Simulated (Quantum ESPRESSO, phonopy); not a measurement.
# LiH: gap against volume, fitted and tested on a withheld row

The database entry behind the starting cell differs from later determinations by our own check (the deuteride, about 0.2 % short), so it need not match the best structure at ambient conditions.

System: LiH, 1 Li and 1 H in the cell, space group Fm-3m. From the study “LiH (Fm-3m): a volume series of phonon spectra”.

Method: DFT LDA, scalar-relativistic, plane waves, GBRV ultrasoft pseudopotentials (Quantum ESPRESSO 7.5). Settings shared by all rows: cutoff 45 Ry. The supercell is 9.2 Å across at its narrowest and was not tested against a larger one: only its own wavevectors are exact, and acoustic branches between them, with the entropy at low temperature, can be off.

The table, with one value held back:

| volume (Å³/atom) | gap (eV) |
| --- | --- |
| 7.249 | 2.506 |
| 7.3611 | 2.523 |
| 7.4732 | ? |
| 7.5853 | 2.554 |
| 7.6974 | 2.569 |
| 7.8469 | 2.588 |

Q: Choose a law, fit it, and give the withheld gap (volume = 7.4732 Å³/atom).

**Law.** While the same band edges bound the gap, it moves smoothly with the deformation; a parabola in u = ln(V/7.5853) holds the slope and its change. In symbols, E_g = c0 + c1 u + c2 u², with gap in eV.

**Fit.** Least squares on 5 rows gives c0 = 2.55416, c1 = 1.02339 and c2 = -0.78497.

| volume (Å³/atom) | u | computed | fit | computed − fit |
| --- | --- | --- | --- | --- |
| 7.249 | -0.045349 | 2.506 | 2.5061 | -0.0001 |
| 7.3611 | -0.030003 | 2.523 | 2.5227 | 0.0003 |
| 7.5853 | 0 | 2.554 | 2.5542 | -0.0002 |
| 7.6974 | 0.01467 | 2.569 | 2.5690 | 0.0000 |
| 7.8469 | 0.033906 | 2.588 | 2.5880 | 0.0000 |

The slope at u = 0 is 1.02 eV per unit of ln V, the volume deformation potential of the gap.

**Prediction.** At volume = 7.4732 Å³/atom, u = -0.014889, so the law predicts 2.5387 eV. The computed value is 2.539 eV, within one unit of its last digit of the prediction. The row lies between fitted rows, so this is an interpolation. The miss is of the size of the rounding of the printed values.

Measured cost of this study's runs, whether or not they are used above (LDA, LiH, cutoff 45 Ry), on shared hosts:

| program | run | atoms | k-mesh | supercell | hardware | runs | wall time |
| --- | --- | --- | --- | --- | --- | --- | --- |
| Quantum ESPRESSO's pw.x | SCF | 2 | 8×8×8 | – | 8 MPI ranks of Arm Neoverse V1 | 1 | 1.1 s |
| Quantum ESPRESSO's pw.x | cell relaxation | 2 | 10×10×10 | – | 8 MPI ranks of Arm Neoverse V1 | 1 | 2.8 s |
| Quantum ESPRESSO's pw.x | SCF | 2 | 12×12×12 | – | 8 MPI ranks of Arm Neoverse V1 | 6 | 1.2 s each |
| Quantum ESPRESSO's ph.x | phonons by linear response | 2 | 12×12×12 | – | 8 MPI ranks of Arm Neoverse V1 | 6 | 5.9 to 6.6 s each |
| Quantum ESPRESSO's pw.x | SCF | 128 in the unit cell | 2×2×2 | 4×4×4 | 4 MPI ranks of Arm Neoverse V1 | 7 | 12 to 16 min each |

Each time is that of one step. Some steps read the files of earlier runs, which need not all be listed here.

[Hosts, paths, dates, database ids (printed as entryN), source tags and the programs' standing remarks are cut or masked in the printed files.]

[A step with changed settings may run another functional than the one named; its input shows which.]
